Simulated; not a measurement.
## BiPO4 (P2_1/m): converging the G0W0 gap

How do accuracy and time trade against each other in G0W0 on BiPO4 (P2_1/m)?

Main program and level: unnamed code; G0W0 on r2SCAN, plane waves, PAW; PAW set soft_1.

### Step 1. The starting structure

The structure is monoclinic, space group P2_1/m (No. 11). Conventional cell: a = 4.709 Å, b = 7.073 Å, c = 4.871 Å, α = 90.00°, β = 96.24°, γ = 90.00°. Nearest to Bi lie 6 O at 2.18 to 2.51 Å. Nearest to P lie 4 O at 1.53 to 1.55 Å. O has 1 P at 1.55 Å and 1 Bi at 2.18 Å nearest. Nearest to O lie 1 P at 1.53 Å and 1 Bi at 2.37 Å. O has 1 P at 1.54 Å and 2 Bi at 2.36 to 2.51 Å nearest. Farther neighbours and most contacts between anions are not listed.

Geometry: measured cell, ions relaxed with r2SCAN. The runs that relaxed it are not among those shown. Spin-orbit coupling is left out unless a step names it.

### Step 2. 145 empty bands, screening to 54 eV

Now the one-shot GW correction: screening in the RPA, then the self-energy of the levels asked for. This step takes PAW set soft_1 files.

Contents of input.yaml:

```yaml
crystal:
  lattice:
    - [4.709, 0.0, 0.0]
    - [0.0, 7.073, 0.0]
    - [-0.5294454425, 0.0, 4.8421409029]
  atoms:
    - { symbol: Bi, position: [0.1649166619, 0.75, 0.1375081822] }
    - { symbol: Bi, position: [0.8350833381, 0.25, 0.8624918178] }
    - { symbol: P, position: [0.3079813141, 0.25, 0.3742077107] }
    - { symbol: P, position: [0.6920186859, 0.75, 0.6257922893] }
    - { symbol: O, position: [0.2369304934, 0.25, 0.6770108465] }
    - { symbol: O, position: [0.7630695066, 0.75, 0.3229891535] }
    - { symbol: O, position: [0.365178234, 0.75, 0.6061505741] }
    - { symbol: O, position: [0.634821766, 0.25, 0.3938494259] }
    - { symbol: O, position: [0.1753072584, 0.4203437256, 0.2096047843] }
    - { symbol: O, position: [0.8246927416, 0.9203437256, 0.7903952157] }
    - { symbol: O, position: [0.8246927416, 0.5796562744, 0.7903952157] }
    - { symbol: O, position: [0.1753072584, 0.0796562744, 0.2096047843] }
kpoints:
  mp_grid: { grid: [4, 2, 4] }
hamiltonian:
  xc: r2scan
  pseudopotentials: { kind: paw, paw: { folder: soft_1 } }
scf:
  occupations: { method: fixed }
gw:
  n_empty_bands: 145
  ecut_chi: 54
  qp_bands: [v4, c4]
  qp_kpoints: band_edges
  screening: { model: contour_deformation }
```

Launch:

```bash
$ dft run input.yaml --threads 3 --pin off --max-ram 92160MiB --backend cuda --events-out ev --progress --plain --runs-dir out --devices 1 --max-vram 13GiB
```

Numbers of over 12 decimals in the logs are rounded to 6 here.

The log of the run:

```text
GPUs: using 1 of 1 available (devices: 1).
Engine: dft, x86_64-unknown-linux-gnu
Pseudopotentials: kind: paw
Pseudopotential: Bi, paw, valence charge 15, recommended cutoff 500 eV (meta_gga), soft_1/Bi.paw
Pseudopotential: P, paw, valence charge 5, recommended cutoff 500 eV (meta_gga), soft_1/P.paw
Pseudopotential: O, paw, valence charge 6, recommended cutoff 500 eV (meta_gga), soft_1/O.paw
Functional definition: r2SCAN
  parameter k0 = 0.174
  parameter k1 = 0.065
  parameter a1 = 4.9479
  exchange = r2scan_x(k0 = k0, k1 = k1, a1 = a1)
  correlation = r2scan_c
device memory: the entry about to start is reckoned to put 3.1 GiB on a device that reports 31.1 GiB free (of which the cap on the GPU budget leaves the run 13.0 GiB)
GPU FFT provider: cuFFT
GPU libraries: cuBLAS 13.8.2, cuFFT 12.4.0, cuSOLVER 12.3.4
Crystal: 12 atoms, lattice volume = 161.276 Å³
Basis set: ecut = 500 eV, 4095 PW (Γ), exchange–correlation on 144×216×144 points (64 copies of the dense FFT grid, shifted against one another)
Bands: 56, of which v1, the nominal top of the filled ones, is band 44 counted from 1 (43 counted from 0)
Symmetry: 4 space group operations
Space group: P21/m (ITA 11), of the structure as read, at distance tolerance 5.4e-5 Å
k-points: 20 of 32
Non-local potential: Bi, projectors of the file, l = 0: 2, l = 1: 2, l = 2: 2, l = 3: 1
Non-local potential: P, projectors of the file, l = 0: 2, l = 1: 2, l = 2: 1
Non-local potential: O, projectors of the file, l = 0: 2, l = 1: 2, l = 2: 1
PAW form: soft (Blöchl's): semilocal exchange-correlation on the pseudo side does not see the compensation charge
PAW frozen core: Bi, regenerated for the run's functional (the file was generated under x = pbe(κ = 0.804, μ = 0.219515), c = pbe(β = 0.066725))
PAW frozen core: P, regenerated for the run's functional (the file was generated under x = pbe(κ = 0.804, μ = 0.219515), c = pbe(β = 0.066725))
PAW frozen core: O, regenerated for the run's functional (the file was generated under x = pbe(κ = 0.804, μ = 0.219515), c = pbe(β = 0.066725))
PAW one-centre angular grid: Bi, 590 points (default); XC on 160 Gauss nodes
PAW one-centre angular grid: P, 302 points (default); XC on 160 Gauss nodes
PAW one-centre angular grid: O, 302 points (default); XC on 160 Gauss nodes
Initial density: superposition of atomic densities (chi_scale 0.1, normalization cell, long waves kept (reshape's long-wave potential 0.06 eV rms))
Initial wavefunctions: pseudopotential atomic-orbital guess
GPU buffer pool allocated for 69984 grid points (all kernels)
GPU transforms: local potential and band sums: pruned to the plane-wave sphere, on 36×54×36
Functional: x = r2scan, c = r2scan; τ floored in thin density (d = 2e-4 eV/Å³)
SCF iter   1: F=—  HF=-30899.381876 eV  |F-HF|=—  |Δ(HF+E_count)|=         —  Δρ=9.26e-2  dr2=1.23e1  dr2_τ=1.80e0  ethr=3.10e-3  ⟨swp⟩=5.0  Hψ=4442  notcnv=0  defer=161
preconditioner: auto → Resta (q_TF=auto, 2.466 Å⁻¹)  ε∞=2.9  [insulator: Δε(μ)=4.847 eV  Ē_g=19.760 eV  n_scr=36 (ndim 8)  ℏωp=27.4 eV  f_vac=0.023  ε∞_Penn≈2.9]
SCF iter   2: F=—  HF=-30897.488296 eV  |F-HF|=—  |Δ(HF+E_count)|=    1.89e0  Δρ=3.88e-2  dr2=1.18e0  dr2_τ=2.91e-1  ethr=3.10e-3  ⟨swp⟩=3.8  Hψ=2698  notcnv=0  defer=198
SCF iter   3: F=—  HF=-30897.839675 eV  |F-HF|=—  |Δ(HF+E_count)|=   3.51e-1  Δρ=1.73e-2  dr2=2.77e-1  dr2_τ=2.25e-2  ethr=1.34e-3  ⟨swp⟩=3.2  Hψ=1927  notcnv=0  defer=200
SCF iter   4: F=—  HF=-30897.928393 eV  |F-HF|=—  |Δ(HF+E_count)|=   8.87e-2  Δρ=2.33e-3  dr2=5.45e-3  dr2_τ=9.09e-4  ethr=3.15e-4  ⟨swp⟩=3.0  Hψ=1840  notcnv=0  defer=200
SCF iter   5: F=—  HF=-30897.931917 eV  |F-HF|=—  |Δ(HF+E_count)|=   3.52e-3  Δρ=7.45e-4  dr2=5.94e-4  dr2_τ=7.10e-5  ethr=6.19e-6  ⟨swp⟩=3.4  Hψ=2316  notcnv=0  defer=200
SCF iter   6: F=—  HF=-30897.932259 eV  |F-HF|=—  |Δ(HF+E_count)|=   3.42e-4  Δρ=4.56e-4  dr2=2.47e-4  dr2_τ=3.01e-5  ethr=6.75e-7  ⟨swp⟩=2.9  Hψ=1857  notcnv=0  defer=199
SCF iter   7: F=—  HF=-30897.932222 eV  |F-HF|=—  |Δ(HF+E_count)|=   3.69e-5  Δρ=7.20e-5  dr2=6.27e-6  dr2_τ=8.20e-7  ethr=2.81e-7  ⟨swp⟩=2.2  Hψ=1633  notcnv=0  defer=192
SCF iter   8: F=—  HF=-30897.932225 eV  |F-HF|=—  |Δ(HF+E_count)|=   3.35e-6  Δρ=2.07e-5  dr2=5.84e-7  dr2_τ=4.15e-8  ethr=7.12e-9  ⟨swp⟩=2.9  Hψ=1904  notcnv=0  defer=182
SCF iter   9: F=-30897.932226 eV  HF=-30897.932226 eV  |F-HF|=6.73e-8  |Δ(HF+E_count)|=   1.68e-7  Δρ=9.05e-6  dr2=9.80e-8  dr2_τ=1.07e-8  ethr=1.14e-10  ⟨swp⟩=15.8  Hψ=5780  notcnv=0
SCF 1 converged in 9 iterations: F = -30897.932226 eV  dr2 = 9.80e-8
  greatest PAW one-centre occupation: 0.991 electrons in one spin orbital (limit 2), on the Bi atom at site 1 (counted from 0), in its partial waves of l = 2
device memory: the entry about to start is reckoned to put 3.0 GiB (of the 3.3 GiB reckoned in all, the device holds 0.3 GiB already) on a device that reports 29.8 GiB free (of which the cap on the GPU budget leaves the run 12.7 GiB)
NSCF: frozen V_eff on 20 k-points, pencils in batches of 32, up to order 224
the band table was solved once the SCF had ended and its energy, with any forces and stress, was formed, with the checks that follow a solve (4966 applications of the Hamiltonian). They found nothing against the state; the energy, forces and stress were not computed again (output.eigenvalues in the input reference)
device memory: the entry about to start is reckoned to put 2.8 GiB on a device that reports 27.6 GiB free (of which the cap on the GPU budget leaves the run 13.0 GiB)
NSCF: frozen V_eff on 20 k-points
G₀W₀ screening: q 1/20
[... further progress lines ...]
device memory: the entry about to start is reckoned to put 0.8 GiB on a device that reports 27.0 GiB free (of which the cap on the GPU budget leaves the run 13.0 GiB)
NSCF: frozen V_eff on 1 k-points
device memory: the entry about to start is reckoned to put 0.8 GiB on a device that reports 27.0 GiB free (of which the cap on the GPU budget leaves the run 13.0 GiB)
NSCF: frozen V_eff on 1 k-points
SCF converged after 9 iterations
Free energy (F): -30897.932226 eV
Harris-Foulkes:  -30897.932226 eV  (|F-HF|=6.73e-8)
Internal energy: -30897.932226 eV  (E = F + TS)
E sigma→0 (E₀):  -30897.932226 eV
Fermi energy:    6.237517 eV
--- Per-component energies (eV) ---
  E_band       = -407.747259
  E_kinetic    = 2030.493375
  E_local      = -5925.343955  (includes V_loc(G=0)·N_el)
  E_nonlocal   = 1291.448198
  E_hartree    = 2169.221896
  E_xc         = -999.393643
  E_vxc        = -1252.595563  (∫ρ·V_xc dr)
  E_paw        = -23819.613859  (= ΣΔE_a)
  E_vpaw       = -969.702929  (= ΣTr[D̂ρ^β])
  E_aug_tail   = 0.002510  (compensation charges beyond the density's cutoff)
  E_vtau       = 79.506404  (kinetic-family band-sum trace: ∫τ·v_τ [+ j·A + Jᵃ·Aᵃ] dr)
  E_ewald      = -5646.060259
  E_core_change = 1.313510  (= ΣΔE_core)
  E_smearing   = -0.000000  (= −TS)
  E_closure    = 0.000000  (closes the sum)
  Σ components = -30897.932226   (vs F -30897.932226, Δ=0.00e0)
--- Band table (eV; the first three rows and the last of 20) ---
  k-point 0: bands = [... 40 lower, 5.0566, 5.0656, 5.1715, 5.5055, 11.7988, 12.2590, 12.8835, 13.0881, ... 8 higher]
  k-point 1: bands = [... 40 lower, 5.2678, 5.3094, 5.3732, 5.5077, 11.6033, 12.0429, 12.4957, 12.5515, ... 8 higher]
  k-point 2: bands = [... 40 lower, 5.5731, 5.7129, 5.8545, 5.9699, 10.7409, 11.5256, 12.2233, 12.4785, ... 8 higher]
  k-point 19: bands = [... 40 lower, 5.7435, 5.7435, 5.7878, 5.7878, 11.7381, 11.7381, 12.1166, 12.1166, ... 8 higher]
--- G₀W₀: contour deformation, 5 samples at zero and on the imaginary axis and 1 off it, 32 q-points, 145 empty bands' worth ---
  eigenvalues of the whole cell's RPA ε∞ on this k-mesh (on a slab, of 1 + 4πα/V) = 3.4027, 3.7074, 3.8305; static W/v taken at q = 0 is 0.274081
  bands read: the sum over 189 bands ends inside a degenerate multiplet in 10 slots, whose members it reads at an even weight; the widest, k=3: bands 189 to 190 (counted from 1) at 1/2 each
  gw.qp_kpoints: band_edges: 15 of 20 stored k-points solved, in 1 pass; an edge of the gap read off the rows below is read off those points alone
    valence top: of the k-points left out ik 4 came nearest to being solved in a further pass, in band 44 (counted from 1, as in the quasiparticle table): it holds the edge there only if its correction is more favourable than any solved in that band by at least 0.506 eV; those differ by 0.270 eV
    conduction bottom: of the k-points left out ik 6 came nearest to being solved in a further pass, in band 45 (counted from 1, as in the quasiparticle table): it holds the edge there only if its correction is more favourable than any solved in that band by at least 0.546 eV; those differ by 0.251 eV
    ik  band        ε_KS         Σx   Σc(E_QP)       V_xc       Z   E_QP_lin       E_QP  E_QP is
     2    41      5.5731   -26.4100     4.9599   -21.0152  0.7798     5.1358     5.1382  root
     2    42      5.7129   -26.7011     4.9381   -21.3821  0.7820     5.3303     5.3320  root
     2    43      5.8545   -25.0149     3.6110   -21.2446  0.7993     5.6950     5.6953  root
     2    44      5.9699   -24.8740     3.6239   -21.0663  0.7990     5.7857     5.7860  root
     2    45     10.7409    -9.8417    -3.2269   -14.0494  0.8463    11.7290    11.7217  root
     2    46     11.5256   -10.3864    -3.2601   -14.7899  0.8388    12.6801    12.6689  root
     2    47     12.2233   -10.6954    -3.3051   -15.1739  0.8348    13.4091    13.3966  root
     2    48     12.4785   -10.5919    -3.4317   -15.3733  0.8295    13.8470    13.8281  root
     3    41      5.1932   -25.8436     4.9313   -20.4218  0.7777     4.6995     4.7027  root
     3    42      5.1932   -25.8436     4.9313   -20.4218  0.7777     4.6995     4.7027  root
     3    43      5.4634   -25.6690     4.2090   -21.1860  0.7908     5.1885     5.1894  root
     3    44      5.4634   -25.6690     4.2090   -21.1860  0.7908     5.1885     5.1894  root
     3    45     12.0434   -10.1382    -3.3637   -14.7339  0.8365    13.2892    13.2754  root
     3    46     12.0434   -10.1382    -3.3637   -14.7339  0.8365    13.2892    13.2754  root
     3    47     12.2998   -11.6450    -3.3362   -16.3062  0.8320    13.6413    13.6248  root
     3    48     12.2998   -11.6450    -3.3362   -16.3062  0.8320    13.6413    13.6248  root
     5    41      5.6051   -26.4316     4.8848   -21.1561  0.7818     5.2126     5.2145  root
     5    42      5.6051   -26.4316     4.8848   -21.1561  0.7818     5.2126     5.2145  root
     5    43      6.2375   -25.0519     3.5265   -21.3904  0.8024     6.1023     6.1025  root
     5    44      6.2375   -25.0519     3.5265   -21.3904  0.8024     6.1023     6.1025  root
     5    45     11.2539   -10.8570    -3.1917   -15.1699  0.8401    12.3852    12.3751  root
     5    46     11.2539   -10.8570    -3.1917   -15.1699  0.8401    12.3852    12.3751  root
     5    47     12.0793   -10.3299    -3.4272   -14.9708  0.8379    13.3062    13.2929  root
     5    48     12.0793   -10.3299    -3.4272   -14.9708  0.8379    13.3062    13.2929  root
[...]
19    41      5.7435   -26.4408     4.8432   -21.2144  0.7822     5.3585     5.3602  root
    19    42      5.7435   -26.4408     4.8432   -21.2144  0.7822     5.3585     5.3602  root
    19    43      5.7878   -25.2093     3.7866   -21.2057  0.7978     5.5703     5.5708  root
    19    44      5.7878   -25.2093     3.7866   -21.2057  0.7978     5.5703     5.5708  root
    19    45     11.7381   -10.7503    -3.2383   -15.1724  0.8366    12.9341    12.9219  root
    19    46     11.7381   -10.7503    -3.2383   -15.1724  0.8366    12.9341    12.9219  root
    19    47     12.1166   -11.2791    -3.3044   -15.8897  0.8319    13.4391    13.4228  root
    19    48     12.1166   -11.2791    -3.3044   -15.8897  0.8319    13.4391    13.4228  root
```

The job ended after 35 s (1 × NVIDIA H100 80GB HBM3 (shared by 6 runs) with 3 threads of AMD EPYC 7R13 (Zen 3), shared host; peak memory 1.6 GiB; 52 s of CPU time).

Reading the cycles: dr2 is the Hartree energy of the density residual (eV), the measure of convergence; HF is the Harris–Foulkes estimate of the energy, which meets the free energy F at convergence.

This step gave:

| Quantity | Value |
| --- | --- |
| bands summed | 189 |
| RPA ε∞ on this mesh (eigenvalues) | 3.403, 3.707, 3.830 |
| plane waves in the screening matrix | 135 |
| q-points in the mesh | 32 |
| G0W0 gap on the mesh | 5.619 eV |
| k of the valence top | 0, -0.5, -0.5 |
| k of the conduction bottom | 0, 0, -0.5 |
| starting gap on the mesh | 4.503 eV |
| Z at the valence top | 0.8024 |
| Z at the conduction bottom | 0.8463 |
| least direct G0W0 gap on the computed points | 5.936 eV |

The gap on the mesh goes from 4.50 eV to 5.62 eV, a correction of +1.12 eV. Between the two edge states, bare exchange in place of the xc potential would open the gap by 7.87 eV, and correlation takes back 6.75 eV.

### Step 3. 411 empty bands, screening to 108 eV

Bands and screening cutoff are moved together, since each hides the error of the other.

Changes to input.yaml since step 2:

```diff
@@ -26,4 +26,4 @@
 gw:
-  n_empty_bands: 145
-  ecut_chi: 54
+  n_empty_bands: 411
+  ecut_chi: 108
   qp_bands: [v4, c4]
```

The log of the run:

```text
GPUs: using 1 of 1 available (devices: 1).
[...]
GPU FFT provider: cuFFT
GPU libraries: cuBLAS 13.8.2, cuFFT 12.4.0, cuSOLVER 12.3.4
Crystal: 12 atoms, lattice volume = 161.276 Å³
Basis set: ecut = 500 eV, 4095 PW (Γ), exchange–correlation on 144×216×144 points (64 copies of the dense FFT grid, shifted against one another)
Bands: 56, of which v1, the nominal top of the filled ones, is band 44 counted from 1 (43 counted from 0)
Symmetry: 4 space group operations
[...]
k-points: 20 of 32
[...]
GPU buffer pool allocated for 69984 grid points (all kernels)
[...]
SCF iter   1: F=—  HF=-30899.381876 eV  |F-HF|=—  |Δ(HF+E_count)|=         —  Δρ=9.26e-2  dr2=1.23e1  dr2_τ=1.80e0  ethr=3.10e-3  ⟨swp⟩=5.0  Hψ=4442  notcnv=0  defer=161
[...]
SCF iter   9: F=-30897.932226 eV  HF=-30897.932226 eV  |F-HF|=6.73e-8  |Δ(HF+E_count)|=   1.68e-7  Δρ=9.05e-6  dr2=9.80e-8  dr2_τ=1.07e-8  ethr=1.14e-10  ⟨swp⟩=15.8  Hψ=5780  notcnv=0
SCF 1 converged in 9 iterations: F = -30897.932226 eV  dr2 = 9.80e-8
[...]
NSCF: frozen V_eff on 20 k-points, pencils in batches of 32, up to order 224
[...]
NSCF: frozen V_eff on 20 k-points
G₀W₀ screening: q 1/20
[... further progress lines ...]
[...]
SCF converged after 9 iterations
Free energy (F): -30897.932226 eV
[...]
Internal energy: -30897.932226 eV  (E = F + TS)
E sigma→0 (E₀):  -30897.932226 eV
Fermi energy:    6.237517 eV
[...]
--- Band table (eV; the first three rows and the last of 20) ---
  k-point 0: bands = [... 40 lower, 5.0566, 5.0656, 5.1715, 5.5055, 11.7988, 12.2590, 12.8835, 13.0881, ... 8 higher]
  k-point 1: bands = [... 40 lower, 5.2678, 5.3094, 5.3732, 5.5077, 11.6033, 12.0429, 12.4957, 12.5515, ... 8 higher]
  k-point 2: bands = [... 40 lower, 5.5731, 5.7129, 5.8545, 5.9699, 10.7409, 11.5256, 12.2233, 12.4785, ... 8 higher]
  k-point 19: bands = [... 40 lower, 5.7435, 5.7435, 5.7878, 5.7878, 11.7381, 11.7381, 12.1166, 12.1166, ... 8 higher]
[...]
2    41      5.5731   -26.4100     4.7572   -21.0152  0.7731     4.9303     4.9354  root
     2    42      5.7129   -26.7011     4.7272   -21.3821  0.7750     5.1170     5.1212  root
     2    43      5.8545   -25.0149     3.3149   -21.2446  0.7916     5.3971     5.3991  root
     2    44      5.9699   -24.8740     3.3326   -21.0663  0.7913     5.4925     5.4947  root
     2    45     10.7409    -9.8417    -3.5005   -14.0494  0.8426    11.4517    11.4481  root
     2    46     11.5256   -10.3864    -3.5709   -14.7899  0.8349    12.3638    12.3581  root
     2    47     12.2233   -10.6954    -3.5993   -15.1739  0.8301    13.1091    13.1024  root
     2    48     12.4785   -10.5919    -3.8057   -15.3733  0.8254    13.4635    13.4542  root
[...]
19    45     11.7381   -10.7503    -3.5419   -15.1724  0.8322    12.6247    12.6183  root
    19    46     11.7381   -10.7503    -3.5419   -15.1724  0.8322    12.6247    12.6183  root
    19    47     12.1166   -11.2791    -3.6420   -15.8897  0.8273    13.0937    13.0852  root
    19    48     12.1166   -11.2791    -3.6420   -15.8897  0.8273    13.0937    13.0852  root
```

Wall time 75 s (1 × NVIDIA H100 80GB HBM3 (shared by 6 runs) with 3 threads); peak memory 2.4 GiB; 2.1 min of CPU time.

Numbers from this step:

```
bands summed                                 : 455
RPA ε∞ on this mesh (eigenvalues)            : 3.385, 3.682, 3.797
plane waves in the screening matrix          : 405
q-points in the mesh                         : 32
G0W0 gap on the mesh                         : 5.648 eV
k of the valence top                         : 0, -0.5, -0.5
k of the conduction bottom                   : 0, 0, -0.5
starting gap on the mesh                     : 4.503 eV
Z at the valence top                         : 0.7946
Z at the conduction bottom                   : 0.8426
least direct G0W0 gap on the computed points : 5.953 eV
```

Against the run with 4×2×4 mesh, 145 empty bands, screening to 54 eV, PAW set soft_1 files, the gap moves by +0.03 eV.

### Step 4. 884 empty bands, screening to 180 eV

Changes to input.yaml since step 3:

```diff
@@ -26,4 +26,4 @@
 gw:
-  n_empty_bands: 411
-  ecut_chi: 108
+  n_empty_bands: 884
+  ecut_chi: 180.0
   qp_bands: [v4, c4]
```

The log of the run:

```text
GPUs: using 1 of 1 available (devices: 1).
[...]
GPU FFT provider: cuFFT
GPU libraries: cuBLAS 13.8.2, cuFFT 12.4.0, cuSOLVER 12.3.4
Crystal: 12 atoms, lattice volume = 161.276 Å³
Basis set: ecut = 500 eV, 4095 PW (Γ), exchange–correlation on 144×216×144 points (64 copies of the dense FFT grid, shifted against one another)
Bands: 56, of which v1, the nominal top of the filled ones, is band 44 counted from 1 (43 counted from 0)
[...]
2    48     12.4785   -10.5919    -3.9790   -15.3733  0.8244    13.2869    13.2809  root
[...]
19    45     11.7381   -10.7503    -3.6932   -15.1724  0.8310    12.4713    12.4670  root
    19    46     11.7381   -10.7503    -3.6932   -15.1724  0.8310    12.4713    12.4670  root
    19    47     12.1166   -11.2791    -3.8121   -15.8897  0.8260    12.9208    12.9152  root
    19    48     12.1166   -11.2791    -3.8121   -15.8897  0.8260    12.9208    12.9152  root
[key lines of the parts left out:]
SCF converged after 9 iterations
Free energy (F): -30897.932226 eV
Fermi energy:    6.237517 eV
```

The job ended after 2 min (1 × NVIDIA H100 80GB HBM3 (shared by 6 runs) with 3 threads; peak memory 4.6 GiB).

Numbers from this step:

* bands summed: 928
* RPA ε∞ on this mesh (eigenvalues): 3.358, 3.647, 3.770
* plane waves in the screening matrix: 883
* G0W0 gap on the mesh: 5.824 eV
* k of the valence top: 0, -0.5, -0.5
* k of the conduction bottom: 0, 0, -0.5
* starting gap on the mesh: 4.503 eV
* least direct G0W0 gap on the computed points: 6.112 eV

Against the run with 4×2×4 mesh, 411 empty bands, screening to 108 eV, PAW set soft_1 files, the gap moves by +0.18 eV.

(Continued in part 2 of 2.)

[Paths, hosts, dates, memory and timing lines, banners, echoed tables and standing remarks are left out of the program output.]

[Logs are printed without paths, hosts, clocks, repeated set-up lines and the standing remarks that a program may print on its own settings, such as how far it seeks lower states.]

[Runs of the session that timed out or met a known fault of the program may be left out.]

[Cells called generated may have been cut or substituted from an entry of the Crystallography Open Database or the Materials Project.]

[Hosts, paths, dates, database ids (printed as entryN), source tags and the programs' standing remarks are cut or masked in the printed files.]
